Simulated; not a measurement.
## Magnetic state of NbRu from several starts

Does NbRu prefer parallel or opposed moments?

Program: an electronic-structure code. Level of theory: LDA; plane-wave spin-polarised DFT, collinear, default PAW files, self-consistent single point. Results are calculated unless marked as measured.

### 1. Set-up

The structure is cubic, space group Pm-3m (No. 221). Conventional cell: a = 3.184 Å, b = 3.184 Å, c = 3.184 Å, α = 90.00°, β = 90.00°, γ = 90.00°. Nearest to Nb lie 8 Ru at 2.76 Å. Nearest to Ru lie 8 Nb at 2.76 Å. Farther neighbours are not listed.

Structure file:

```cif
data_structure
_symmetry_space_group_name_H-M 'Pm-3m'
_symmetry_Int_Tables_number 221
_cell_length_a 3.1840
_cell_length_b 3.1840
_cell_length_c 3.1840
_cell_angle_alpha 90.000
_cell_angle_beta 90.000
_cell_angle_gamma 90.000
_cell_volume 32.28
loop_
_atom_site_label
_atom_site_type_symbol
_atom_site_symmetry_multiplicity
_atom_site_Wyckoff_symbol
_atom_site_fract_x
_atom_site_fract_y
_atom_site_fract_z
_atom_site_occupancy
Nb1 Nb 1 a 0.00000 0.00000 0.00000 1
Ru1 Ru 1 b 0.50000 0.50000 0.50000 1
```

### 2. Start 1: ferro ++

A self-consistent run from these starting moments shows which magnetic state they lead to.

All moments start parallel, the simplest order.

The input, input.yaml:

```yaml
crystal:
  lattice:
    - [3.184, 0.0, 0.0]
    - [0.0, 3.184, 0.0]
    - [0.0, 0.0, 3.184]
  atoms:
    - { symbol: Nb, position: [0.0, 0.0, 0.0], spin: 1.0 }
    - { symbol: Ru, position: [0.5, 0.5, 0.5], spin: 1.5 }
magnetization:
  spin_polarized: true
kpoints:
  mp_grid: { grid: [10, 10, 10] }
hamiltonian:
  xc: lda
scf:
  occupations: { method: fermi_dirac, width: 0.05 }
  lower_state_search: "off"
checkpoint:
  write: ground.run
  compress: false
  write_wavefunctions: false
  write_every: 100000
```

Run with:

```console
dft run input.yaml --threads 2 --pin off --max-ram 5120MiB --backend cpu --events-out ev --progress --plain --runs-dir out
```

Numbers of over 12 decimals in the logs are rounded to 6 here.

The program printed:

```text
Engine: dft, aarch64-unknown-linux-gnu
Pseudopotentials: kind: paw
Pseudopotential: Nb, paw, valence charge 13, recommended cutoff 420 eV (normal), Nb.paw
Pseudopotential: Ru, paw, valence charge 16, recommended cutoff 420 eV (normal), Ru.paw
Functional definition: SPW92
  exchange = slater_x
  correlation = pw_c
Crystal: 2 atoms, lattice volume = 32.279 Å³
Basis set: ecut = 420 eV, 619 PW (Γ)
Bands: 20, of which v1, the nominal top of the filled ones, is band 15 counted from 1 (14 counted from 0)
Symmetry: 48 space group operations
Space group: Pm-3m (ITA 221), of the structure as read, at distance tolerance 3.2e-5 Å
Magnetic group: BNS 221.92 (UNI 1594), of the structure as read, at distance tolerance 3.2e-5 Å
k-points: 56 of 1000
Non-local potential: Nb, projectors of the file, l = 0: 3, l = 1: 2, l = 2: 2, l = 3: 1
Non-local potential: Ru, projectors of the file, l = 0: 3, l = 1: 2, l = 2: 2, l = 3: 1
PAW form: soft (Blöchl's): semilocal exchange-correlation on the pseudo side does not see the compensation charge
PAW frozen core: Nb, regenerated for the run's functional, and the local potential with it (the file was generated under x = pbe(κ = 0.804, μ = 0.219515), c = pbe(β = 0.066725))
PAW frozen core: Ru, regenerated for the run's functional, and the local potential with it (the file was generated under x = pbe(κ = 0.804, μ = 0.219515), c = pbe(β = 0.066725))
PAW one-centre angular grid: Nb, 590 points (default); XC on 64 Gauss nodes
PAW one-centre angular grid: Ru, 590 points (default); XC on 64 Gauss nodes
Initial density: superposition of atomic densities (chi_scale 0.1, normalization cell)
Starting moments: Σ|m| = 2.5 μB on 2 of 2 sites
Initial wavefunctions: pseudopotential atomic-orbital guess
Functional: x = slater, c = lda
SCF iter   1: F=—  HF=-10202.150930 eV  |F-HF|=—  |Δ(HF+E_count)|=         —  Δρ=9.56e-2 (↑9.56e-2 ↓4.70e-2)  dr2=3.47e0  dr2_m=8.99e-1  M=0.765 μB ∫|m|=0.766 μB  β_m=0.30  ethr=3.10e-3  ⟨swp⟩=5.1  Hψ=8999  notcnv=0
preconditioner: auto → none  [metal: Δε(μ)=0.018 eV  Ē_g=6.278 eV  σ=0.050 eV  W_gap=0.09  n_scr=6 (ndim 8)  ℏωp=23.6 eV  f_vac=0.000  D(μ)=2.16/eV (n_scr^D=26)  sad-step TF]
SCF iter   2: F=—  HF=-10201.601670 eV  |F-HF|=—  |Δ(HF+E_count)|=   5.49e-1  Δρ=6.71e-2 (↑6.71e-2 ↓3.65e-2)  dr2=1.80e0  dr2_m=4.70e-1  M=0.720 μB ∫|m|=0.721 μB  β_m=0.30  ethr=3.10e-3  ⟨swp⟩=2.3  Hψ=3890  notcnv=0  defer=11
SCF iter   3: F=—  HF=-10201.068197 eV  |F-HF|=—  |Δ(HF+E_count)|=   5.33e-1  Δρ=4.29e-2 (↑4.29e-2 ↓3.00e-2)  dr2=9.48e-1  dr2_m=2.82e-1  M=0.600 μB ∫|m|=0.601 μB  β_m=0.30  ethr=3.10e-3  ⟨swp⟩=2.8  Hψ=4218  notcnv=0  defer=11
SCF iter   4: F=—  HF=-10201.012727 eV  |F-HF|=—  |Δ(HF+E_count)|=   5.55e-2  Δρ=2.47e-2 (↑1.92e-2 ↓2.47e-2)  dr2=2.18e-2  dr2_m=1.34e-1  M=0.609 μB ∫|m|=0.610 μB  β_m=0.30  ethr=3.10e-3  ⟨swp⟩=2.0  Hψ=3299  notcnv=0  defer=3
SCF iter   5: F=—  HF=-10201.041577 eV  |F-HF|=—  |Δ(HF+E_count)|=   2.89e-2  Δρ=1.69e-2 (↑1.67e-2 ↓1.69e-2)  dr2=2.71e-3  dr2_m=8.20e-2  M=0.544 μB ∫|m|=0.545 μB  β_m=0.30  ethr=7.50e-5  ⟨swp⟩=2.4  Hψ=3825  notcnv=0  defer=1
SCF iter   6: F=—  HF=-10201.056592 eV  |F-HF|=—  |Δ(HF+E_count)|=   1.50e-2  Δρ=1.31e-2 (↑1.29e-2 ↓1.31e-2)  dr2=4.23e-5  dr2_m=4.98e-2  M=0.495 μB ∫|m|=0.496 μB  β_m=0.30  ethr=9.34e-6  ⟨swp⟩=2.1  Hψ=3157  notcnv=0  defer=1
SCF iter   7: F=—  HF=-10201.064821 eV  |F-HF|=—  |Δ(HF+E_count)|=   8.23e-3  Δρ=1.03e-2 (↑1.03e-2 ↓1.03e-2)  dr2=8.19e-6  dr2_m=3.14e-2  M=0.451 μB ∫|m|=0.452 μB  β_m=0.30  ethr=1.46e-7  ⟨swp⟩=2.0  Hψ=3922  notcnv=0  defer=1
SCF iter   8: F=—  HF=-10201.070027 eV  |F-HF|=—  |Δ(HF+E_count)|=   5.21e-3  Δρ=8.31e-3 (↑8.31e-3 ↓8.29e-3)  dr2=1.04e-6  dr2_m=2.04e-2  M=0.412 μB ∫|m|=0.413 μB  β_m=0.30  ethr=2.82e-8  ⟨swp⟩=2.2  Hψ=4093  notcnv=0  defer=1
SCF iter   9: F=—  HF=-10201.073495 eV  |F-HF|=—  |Δ(HF+E_count)|=   3.47e-3  Δρ=6.81e-3 (↑6.81e-3 ↓6.79e-3)  dr2=7.65e-7  dr2_m=1.37e-2  M=0.377 μB ∫|m|=0.378 μB  β_m=0.30  ethr=3.59e-9  ⟨swp⟩=3.0  Hψ=4578  notcnv=0  defer=1
Mixer restart at iter 9: flushing history
spin-set hold released at iteration 9 (site moments contracting): the magnetisation degrees of freedom join the quasi-Newton model from the next iteration; the mixer history was flushed
[...]
SCF iter  12: F=—  HF=-10201.085150 eV  |F-HF|=—  |Δ(HF+E_count)|=   3.69e-3  Δρ=4.38e-3 (↑2.26e-3 ↓4.38e-3)  dr2=2.37e-2  dr2_m=6.31e-4  M=0.149 μB ∫|m|=0.151 μB  β_m=0.31  ethr=2.64e-9  ⟨swp⟩=4.0  Hψ=6490  notcnv=0  defer=1  recentre
SCF iter  13: F=—  HF=-10201.082904 eV  |F-HF|=—  |Δ(HF+E_count)|=   2.25e-3  Δρ=1.80e-3 (↑1.80e-3 ↓1.40e-3)  dr2=1.14e-4  dr2_m=7.52e-4  M=0.160 μB ∫|m|=0.162 μB  β_m=0.78  ethr=2.64e-9  ⟨swp⟩=4.0  Hψ=6356  notcnv=0  defer=1
SCF iter  14: F=—  HF=-10201.084287 eV  |F-HF|=—  |Δ(HF+E_count)|=   1.38e-3  Δρ=5.94e-4 (↑5.94e-4 ↓4.41e-4)  dr2=3.17e-4  dr2_m=3.16e-5  M=0.032 μB ∫|m|=0.033 μB  β_m=0.65  ethr=2.64e-9  ⟨swp⟩=3.9  Hψ=6464  notcnv=0  defer=1
SCF iter  15: F=—  HF=-10201.084247 eV  |F-HF|=—  |Δ(HF+E_count)|=   4.03e-5  Δρ=1.27e-4 (↑1.12e-4 ↓1.27e-4)  dr2=2.09e-7  dr2_m=4.08e-6  M=-0.010 μB ∫|m|=0.010 μB  β_m=0.82  ethr=2.64e-9  ⟨swp⟩=3.0  Hψ=5763  notcnv=0  defer=1
SCF iter  16: F=—  HF=-10201.084252 eV  |F-HF|=—  |Δ(HF+E_count)|=   4.62e-6  Δρ=5.01e-5 (↑5.01e-5 ↓4.98e-5)  dr2=3.33e-8  dr2_m=7.32e-7  M=-0.004 μB ∫|m|=0.004 μB  β_m=0.91  ethr=3.45e-10  ⟨swp⟩=3.0  Hψ=5943  notcnv=0
iter 17 did not close the SCF: its close was put off for a magnetic moment that had not settled (scf_convergence_deferred on its scf_iter line)
SCF iter  17: F=-10201.084253 eV  HF=-10201.084253 eV  |F-HF|=9.90e-9  |Δ(HF+E_count)|=   1.10e-6  Δρ=8.46e-6 (↑5.43e-6 ↓8.46e-6)  dr2=2.06e-8  dr2_m=1.18e-8  M=-0.000 μB ∫|m|=0.000 μB  β_m=0.96  ethr=1.15e-10  ⟨swp⟩=3.0  Hψ=5993  notcnv=0
iter 18 did not close the SCF: its close was put off for a magnetic moment that had not settled (scf_convergence_deferred on its scf_iter line)
SCF iter  18: F=-10201.084253 eV  HF=-10201.084253 eV  |F-HF|=1.53e-10  |Δ(HF+E_count)|=   1.48e-8  Δρ=8.61e-7 (↑8.61e-7 ↓7.87e-7)  dr2=2.27e-11  dr2_m=1.94e-10  M=-0.000 μB ∫|m|=0.000 μB  β_m=0.98  ethr=7.11e-11  ⟨swp⟩=1.0  Hψ=6015  notcnv=0
SCF iter  19: F=-10201.084253 eV  HF=-10201.084253 eV  |F-HF|=0.00e0  |Δ(HF+E_count)|=  3.09e-10  Δρ=1.12e-7 (↑9.85e-8 ↓1.12e-7)  dr2=1.72e-12  dr2_m=2.98e-12  M=-0.000 μB ∫|m|=0.000 μB  ethr=1.00e-12  ⟨swp⟩=1.2  Hψ=6162  notcnv=0
WARN: the starting moments were not kept: the SCF closed with an absolute magnetisation of 9.7e-6 μB, where they sum to 2.5 μB in size (2 sites). That is at most 0.1 of that sum. Measured as dr2_m measures the in/out step, that magnetisation stands 4.0e-11 eV from none, at or under the dr2_threshold of 1.0e-7 eV: it is no larger than a step whose dr2_m would equal this threshold. The system may hold no moment; this S [...]
SCF 1 converged in 19 iterations: F = -10201.084253 eV  dr2 = 1.72e-12
  greatest PAW one-centre occupation: 1.000 electrons in one spin orbital (limit 2), on the Ru atom at site 1 (counted from 0), in its partial waves of l = 0
SCF converged after 19 iterations
Magnetization: -0.0000 μB (14.5000 up, 14.5000 down)
Absolute magnetization: 0.0000 μB (∫|ρ↑−ρ↓|, with the PAW one-centre terms)
Spin contamination: 0.0000 ħ² per cell (⟨S²⟩ above its minimum at these occupations)
Per-site moments (μB) at R_I (Å): [(-1.5235373946378681e-6, 1.137438), (-7.532409035951558e-6, 1.137438)]
Free energy (F): -10201.084253 eV
Harris-Foulkes:  -10201.084253 eV  (|F-HF|=0.00e0)
Internal energy: -10201.054552 eV  (E = F + TS)
E sigma→0 (E₀):  -10201.069402 eV
Entropy (-TS):   -0.029700 eV (-14.850 meV/atom)
Fermi energy:    20.193389 eV
--- Per-component energies (eV) ---
  E_band       = -159.712909
  E_kinetic    = 908.219202
  E_local      = -2109.541179  (includes V_loc(G=0)·N_el)
  E_nonlocal   = 472.039175
  E_hartree    = 678.111874
  E_xc         = -363.411946
  E_vxc        = -450.786702  (∫ρ·V_xc dr)
  E_paw        = -6306.370833  (= ΣΔE_a)
  E_vpaw       = -335.866945  (= ΣTr[D̂ρ^β])
  E_aug_tail   = -0.000228  (compensation charges beyond the density's cutoff)
  E_ewald      = -3481.097996
  E_core_change = 0.997379  (= ΣΔE_core)
  E_smearing   = -0.029700  (= −TS)
  E_closure    = -0.000000  (closes the sum)
  Σ components = -10201.084253   (vs F -10201.084253, Δ=0.00e0)
```

Wall time 4.1 s (2 threads of Arm Neoverse V1, shared host); peak memory 0.31 GiB.

In the SCF lines HF is the Harris–Foulkes energy and dr2 the Hartree energy of the density residual, in eV; the loop may stop once dr2 is under the threshold and the program's other checks hold. Hψ counts applications of the Hamiltonian.

The site moment vanishes on all atoms.

The run ends non-magnetic by the rule used here (no moment over 0.15 μB; the largest is 0.000).

### 3. Order 2, typed as antiferro q=(0,1/2,1/2) +−+−

Wavevectors q are in fractions of the reciprocal vectors of the first cell as typed.

Opposed moments come next; the k mesh has the same density, so that energies compare.

This order needs a doubled cell of 4 atoms.

input.yaml, the sections that differ from step 2:

```yaml
crystal:
  lattice:
    - [3.184, 0.0, 0.0]
    - [0.0, 6.368, 0.0]
    - [0.0, 3.184, 3.184]
  atoms:
    - { symbol: Nb, position: [0.0, 0.0, 0.0], spin: 1.0 }
    - { symbol: Nb, position: [0.0, 0.5, 0.0], spin: -1.0 }
    - { symbol: Ru, position: [0.5, 0.0, 0.5], spin: 1.5 }
    - { symbol: Ru, position: [0.5, 0.5, 0.5], spin: -1.5 }
kpoints:
  mp_grid: { grid: [10, 5, 10] }
# magnetization, hamiltonian, scf, checkpoint: as in step 2
```

The program printed:

```text
[...]
Crystal: 4 atoms, lattice volume = 64.558 Å³
Basis set: ecut = 420 eV, 1243 PW (Γ)
Bands: 38, of which v1, the nominal top of the filled ones, is band 29 counted from 1 (28 counted from 0)
Symmetry: 8 space group operations
[...]
k-points: 108 of 500
[...]
Starting moments: Σ|m| = 5 μB on 4 of 4 sites
Starting magnetic order: antiferromagnet; a translation exchanges its spin sublattices: spin-degenerate at every k-point
[...]
the translation (0, 0.5, 0) carries every atom to within crystal.symmetry.tolerance of an atom of its element with the starting moment reversed, but both spin channels are solved: the dense FFT box has an odd point count along it
SCF iter   1: F=—  HF=-20404.324525 eV  |F-HF|=—  |Δ(HF+E_count)|=         —  Δρ=7.51e-2 (↑7.51e-2 ↓7.51e-2)  dr2=7.01e0  dr2_m=1.73e0  M=0.000 μB ∫|m|=1.496 μB  β_m=0.30  ethr=3.10e-3  ⟨swp⟩=5.2  Hψ=27292  notcnv=0  defer=6
[...]
spin=Collinear: Kerker preconditioning applied to the charge; magnetization (m = ρ↑ − ρ↓) channel mixes plain (no charge-response kernel on spin).
SCF iter   2: F=—  HF=-20403.188998 eV  |F-HF|=—  |Δ(HF+E_count)|=    1.14e0  Δρ=5.44e-2 (↑5.44e-2 ↓5.44e-2)  dr2=3.62e0  dr2_m=9.71e-1  M=-0.000 μB ∫|m|=1.287 μB  β_m=0.30  ethr=3.10e-3  ⟨swp⟩=2.5  Hψ=14423  notcnv=0  defer=158
[...]
SCF iter  17: F=-20402.168505 eV  HF=-20402.168505 eV  |F-HF|=1.96e-10  |Δ(HF+E_count)|=  2.22e-10  Δρ=1.97e-7 (↑1.97e-7 ↓1.95e-7)  dr2=2.15e-10  dr2_m=3.88e-12  M=0.000 μB ∫|m|=0.000 μB  ethr=1.81e-12  ⟨swp⟩=1.2  Hψ=22798  notcnv=0
[...]
SCF 1 converged in 17 iterations: F = -20402.168505 eV  dr2 = 2.15e-10
[...]
SCF converged after 17 iterations
Magnetization: 0.0000 μB (29.0000 up, 29.0000 down)
Absolute magnetization: 0.0000 μB (∫|ρ↑−ρ↓|, with the PAW one-centre terms)
[...]
Per-site moments (μB) at R_I (Å): [(3.687606252952528e-7, 1.137438), (-3.481653375131945e-7, 1.137438), (2.129500041674432e-7, 1.137438), (-1.1951160266269545e-7, 1.137438)]
Free energy (F): -20402.168505 eV
[...]
Internal energy: -20402.109105 eV  (E = F + TS)
E sigma→0 (E₀):  -20402.138805 eV
Entropy (-TS):   -0.059401 eV (-14.850 meV/atom)
Fermi energy:    20.193389 eV
[...]
```

Run time: 25 s. Hardware: 2 threads; peak memory 0.6 GiB.

The site moment vanishes on all atoms.

The run ends non-magnetic by the rule used here (no moment over 0.15 μB; the largest is 0.000).

### 4. Summary of results

```yaml
lowest_state_found: non-magnetic
starts_that_kept_a_moment: 0 of 2
```

In words: None of the 2 starts keeps a moment, so these runs find no magnetism at this level; orders in larger cells may still exist. The runs' energies spread over under 0.001 meV an atom.

**Limits.** Only free energies at a smearing of 0.05 eV are compared; with states at the Fermi level the differences shift at zero width. Only 1 distinct end states were reached, which is no proof of the ground state: further patterns and wavevectors are not in the ranking. The cell is a database entry; whether it is the phase that this substance takes at low temperature was not checked, so the results belong to this structure alone. The program's own search for lower states was off in the run that this rests on.

[Logs and program files are shortened in this print: banners, set-up blocks, solver, clock and traceback lines can be left out without a mark of their own.]

[Logs are printed without paths, hosts, clocks, repeated set-up lines and the standing remarks that a program may print on its own settings, such as how far it seeks lower states.]

[Hosts, paths, dates, database ids (printed as entryN), source tags and the programs' standing remarks are cut or masked in the printed files.]

[Where a cell is said to come from a database of computed structures, the database is the Materials Project.]
